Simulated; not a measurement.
# Bands by layer and vacuum level of the (100) face of CsCl-type TiAu (10-atom slab), part 4 of 4

Aim: the bands that angle-resolved photoemission would see on the (100) face of CsCl-type TiAu (10-atom slab), and the vacuum level. Spin–orbit coupling is left out of the bands unless a step names it.

DFT, LDA, plane-wave PAW, default files, scalar-relativistic.

So far. Step 3 (Relaxing the atoms): Moves this large partly reflect the lattice, which isn't this functional's own: the parent crystal stands at -9.2 GPa. Step 4 (Bands by layer): The largest force component on a free atom is 0.028 eV/Å, so the atoms are at rest for these settings too. At the Fermi level the DOS is 19.66 states/eV a cell, and on the broadened curves Ti 3d holds 82 % of the total there.

### 5. Constant-energy maps

Analysers record intensity over the zone at fixed energy, so the same weights are taken on a square grid of wave vectors.

input.yaml

```yaml
crystal:
  lattice:
    - [3.254, 0.0, 0.0]
    - [0.0, 3.254, 0.0]
    - [0.0, 0.0, 28.643]
  atoms:
    - { symbol: Au, position: [1.0, 1.0, 0.729165032] }
    - { symbol: Ti, position: [0.5, 0.5, 0.6816932306] }
    - { symbol: Au, position: [1.0, 1.0, 0.6227160646] }
    - { symbol: Ti, position: [0.5, 0.5, 0.5721931658] }
    - { symbol: Au, position: [1.0, 1.0, 0.519766714] }
    - { symbol: Ti, position: [0.5, 0.5, 0.465792772] }
    - { symbol: Au, position: [1.0, 1.0, 0.414795936] }
    - { symbol: Ti, position: [0.5, 0.5, 0.357993227] }
    - { symbol: Au, position: [1.0, 1.0, 0.301190518] }
    - { symbol: Ti, position: [0.5, 0.5, 0.244387809] }
kpoints:
  mp_grid: { grid: [12, 12, 1] }
scf:
  occupations: { method: fermi_dirac, width: 0.05 }
  n_extra_bands: 11
hamiltonian:
  xc: lda
  pseudopotentials: { kind: paw }
output:
  forces: true
  write_potential: true
  volumetric_format: []
  eigenstates:
    kpoints:
      - [0.3800854, 0.3800854, 0.0]
      - [0.4575748, 0.3800854, 0.0]
      - [-0.4649359, 0.3800854, 0.0]
      - [-0.3874466, 0.3800854, 0.0]
      - [-0.3099573, 0.3800854, 0.0]
      - [-0.232468, 0.3800854, 0.0]
      # [... 37 more points ...]
      - [0.0, -0.0774893, 0.0]
      - [0.0, 0.0, 0.0]
    e_range: [-3.0, 1.5]
    unfold:
      supercell_matrix: [[1, 0, 0], [0, 1, 0], [0, 0, 1]]
      layers:
        axis: 3
        edges: [0.104738, 0.329592, 0.409815, 0.563738, 0.652204, 0.868814]
efield:
  axis: 3
  dipole_correction: true
```

The run is started by

```bash
> dft run input.yaml --threads 4 --pin off --max-ram 14336MiB --backend cpu --events-out ev --progress --plain --runs-dir out
```

Numbers of over 12 decimals in the logs are rounded to 6 here.

The log of the run:

```text
[...]
Crystal: 10 atoms, lattice volume = 303.287 Å³
Basis set: ecut = 420 eV, 5975 PW (Γ)
Bands: 89, of which v1, the nominal top of the filled ones, is band 78 counted from 1 (77 counted from 0)
Symmetry: 8 space group operations
[...]
k-points: 28 of 144
[...]
SCF iter   1: F=—  HF=-76576.871771 eV  |F-HF|=—  |Δ(HF+E_count)|=         —  Δρ=1.00e-2  dr2=5.91e0  ethr=1.77e-3  p=-0.083 e·Å  D=-4.95e-2 V/Å  ΔV_dip=1.42 eV  dr2_dipole=4.64e0  V_vac-E_F(+/−)=5.35/3.95 eV  ⟨swp⟩=7.6  Hψ=9622  notcnv=0
[...]
SCF iter   9: F=-76576.845077 eV  HF=-76576.845077 eV  |F-HF|=2.12e-9  |Δ(HF+E_count)|=   4.19e-9  Δρ=3.12e-6  dr2=5.13e-8  ethr=6.45e-11  p=-0.070 e·Å  D=-4.18e-2 V/Å  ΔV_dip=1.20 eV  dr2_dipole=8.20e-9  V_vac-E_F(+/−)=5.29/4.09 eV  ⟨swp⟩=14.1  Hψ=21390  notcnv=0
[...]
SCF 1 converged in 9 iterations: F = -76576.845077 eV  dr2 = 5.13e-8
[...]
SCF converged after 9 iterations
Free energy (F): -76576.845077 eV
[...]
Internal energy: -76576.681795 eV  (E = F + TS)
E sigma→0 (E₀):  -76576.763436 eV
Entropy (-TS):   -0.163282 eV (-16.328 meV/atom)
Fermi energy:    7.704931 eV
Dipole field:    D = -0.041933 V/Å  (p = -0.070283 e·Å, saw-weighted, corrected)
Work function:   Φ+ = 5.2894 eV   Φ− = 4.0881 eV
[...]
--- Forces (eV/Å), atoms counted from 1 ---
  atom   1  Au    -0.00000000     0.00000000     0.00021044
  atom   2  Ti    -0.00000000     0.00000000     0.02297589
  atom   3  Au    -0.00000000     0.00000000    -0.02798221
  atom   4  Ti     0.00000000     0.00000000     0.01180548
  atom   5  Au    -0.00000000     0.00000000     0.00297695
  atom   6  Ti     0.00000000     0.00000000     0.00118655
  atom   7  Au    -0.00000000     0.00000000    -0.36255568
  atom   8  Ti    -0.00000000     0.00000000    -0.31707122
  atom   9  Au    -0.00000000     0.00000000    -0.48534111
  atom  10  Ti    -0.00000000     0.00000000     1.15370912
  max |Σ_I F_I| component: 8.58e-5 eV/Å
--- Band table (eV; the first three rows and the last of 28) ---
  k-point 0: bands = [... 74 lower, 7.4989, 7.5830, 7.7489, 7.7813, 7.8462, 7.8714, 7.8714, 7.9736, ... 7 higher]
  k-point 1: bands = [... 74 lower, 7.5419, 7.5612, 7.7282, 7.7986, 7.8182, 7.9419, 7.9637, 8.0095, ... 7 higher]
  k-point 2: bands = [... 74 lower, 7.5330, 7.6114, 7.6817, 7.7709, 7.8269, 7.9430, 8.0512, 8.0784, ... 7 higher]
  k-point 27: bands = [... 74 lower, 6.4044, 6.4044, 6.8513, 6.8513, 8.0410, 8.0410, 8.2685, 8.5466, ... 7 higher]
```

Wall time 85 s (4 threads of Arm Neoverse V1, shared host); peak memory 1.3 GiB.

A(k, E = +0.00 eV), top over kx and ky. Zero: Fermi level; centre [0, 0, 0]; axes [1, 0, 0], [0, 1, 0].

Ten even steps from '0' (0.73 eV⁻¹) to '9' (2.12 eV⁻¹):
```
14511595359511541
41150022222005114
51150012221005115
15511495359411551
10013555555531001
50045679997654005
92195799899759129
52255997779955225
32235987778953223
52255997779955225
92195799899759129
50045679997654005
10013555555531001
15511495359411551
51150012221005115
41150022222005114
14511595359511541
```
Columns: kx (Å⁻¹) from -1.20 to 1.20; rows upwards: ky (Å⁻¹) from -1.20 to 1.20.

A(k, E = -0.50 eV), top over kx and ky. Zero: Fermi level; centre [0, 0, 0]; axes [1, 0, 0], [0, 1, 0].

Ten even steps from '0' (0.29 eV⁻¹) to '9' (1.80 eV⁻¹):
```
21123223332232112
10016973237961001
10016983238961001
21123223332232112
36634322222343663
29923211111232992
27822111111122872
33332112321123333
32232113331123223
33332112321123333
27822111111122872
29923211111232992
36634322222343663
21123223332232112
10016983238961001
10016973237961001
21123223332232112
```
Columns: kx (Å⁻¹) from -1.20 to 1.20; rows upwards: ky (Å⁻¹) from -1.20 to 1.20.

Levels are drawn here with a half width of 0.2 eV, so heights of A(k,E) don't compare between steps with other widths.

In the map at +0.00 eV the intensity peaks 0.42 Å⁻¹ from the map's centre (the map runs past the first zone), and 100 % of the points pass 30 % of that peak; the grid step of 0.15 Å⁻¹ is coarse against sharp contours.

### 6. What came out

| Property | Result |
| --- | --- |
| work function | 5.29 eV (other face 4.09 eV) |
| Au 5d centre of the filled part above −10 eV, from the plotted curve, layer 1 | -4.48 eV |
| Au 5d centre of the filled part above −10 eV, from the plotted curve, layer 3 | -5.05 eV |
| Au 5d centre of the filled part above −10 eV, from the plotted curve, middle | -5.13 eV |
| Ti 3d centre of the filled part above −10 eV, from the plotted curve, middle | -2.24 eV |

**Reading.** The Fermi level of the (100) face of CsCl-type TiAu (10-atom slab) lies 5.29 eV (other face 4.09 eV) below the vacuum. Only the strongest levels a point were stored, too few to count surface states. At 21.2 eV the valence spectrum has its highest listed peaks within 10.4 eV at 0.1 eV (Ti 3d), 4.8 eV (Au 5d) and 5.2 eV (Au 5d). At 1486.7 eV the valence spectrum has its highest listed peaks within 10.4 eV at 4.8 eV (Au 5d) and 5.2 eV (Au 5d). The shell named is the one with most of the intensity, cross sections included, not always the one with most states there. Semilocal functionals put filled localised shells such as Au 5d too near the top of the filled states. Small or evenly spaced maxima in the DOS and spectra can be ripples of the k-mesh or the slab's few quantum-well levels. Spin–orbit coupling is left out, which matters for the heavy atoms here. The slab's own atoms span 13.9 Å, so bulk bands appear as a few quantum-well levels, and states of the two faces can mix. The program warns of density or levels in the vacuum in some of these runs, so vacuum levels and energy differences can be a little off.

[Logs are printed without paths, hosts, clocks, repeated set-up lines and the standing remarks that a program may print on its own settings, such as how far it seeks lower states.]

[Hosts, paths, dates, database ids (printed as entryN), source tags and the programs' standing remarks are cut or masked in the printed files.]

[Maps of the electrostatic potential energy from the program leave out the sawtooth potential of an applied field or a dipole correction, so their vacuum need not be flat; work functions include it.]
